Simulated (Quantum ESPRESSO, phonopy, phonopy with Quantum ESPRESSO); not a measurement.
# Calculated records

```
BP (F-43m): phonons against volume
1.0
     0.00000    2.24663    2.24663
     2.24663    0.00000    2.24663
     2.24663    2.24663    0.00000
B P
1 1
Direct
  0.00000 0.00000 0.00000
  0.25000 0.25000 0.25000
# method: DFT LDA, scalar-relativistic, plane waves, GBRV ultrasoft pseudopotentials
# program: Quantum ESPRESSO 7.5, phonopy with Quantum ESPRESSO 4.10.0 / 7.5 and phonopy 4.10.0
# settings of one run: cutoff 40 Ry, 8×8×8 k-mesh, fixed occupations, 2×2×2 supercell, supercell k mesh 4×4×4, displacement 0.02 Å
# volume expansion coefficient at 300 K: 7.34 1e-6/K
# isothermal bulk modulus at 300 K: 170.7 GPa
# C_P at 300 K: 14.60 J/mol-atom/K
# Grüneisen parameter at 300 K: 0.592
# mean mode Grüneisen parameter at 300 K: 0.575
```

Wall times in the study that this comes from, which may hold more runs than are used here (LDA, BP, cutoff 40 Ry), on shared hosts:

| program | run | atoms | k-mesh | supercell | hardware | runs | wall time |
| --- | --- | --- | --- | --- | --- | --- | --- |
| Quantum ESPRESSO's pw.x | SCF | 2 | 6×6×6 | – | 4 MPI ranks of Arm Neoverse V2 | 1 | 1.2 s |
| Quantum ESPRESSO's pw.x | cell relaxation | 2 | 10×10×10 | – | 4 MPI ranks of Arm Neoverse V2 | 1 | 5.5 s |
| Quantum ESPRESSO's pw.x | SCF | 2 | 10×10×10 | – | 4 MPI ranks of Arm Neoverse V2 | 6 | 2 to 2.1 s each |
| Quantum ESPRESSO's ph.x | phonons by linear response | 2 | 10×10×10 | – | 4 MPI ranks of Arm Neoverse V2 | 6 | 14 to 15 s each |
| Quantum ESPRESSO's pw.x | SCF | 16 in the unit cell | 4×4×4 | 2×2×2 | 2 MPI ranks of Arm Neoverse V2 | 7 | 80 s to 2 min each |

Each time is that of one step. Some steps read the files of earlier runs, which need not all be listed here.

[Logs are printed without paths, hosts, clocks, repeated set-up lines and the standing remarks that a program may print on its own settings, such as how far it seeks lower states.]

[Hosts, paths, dates, database ids (printed as entryN), source tags and the programs' standing remarks are cut or masked in the printed files.]

[A step with changed settings may run another functional than the one named; its input shows which.]
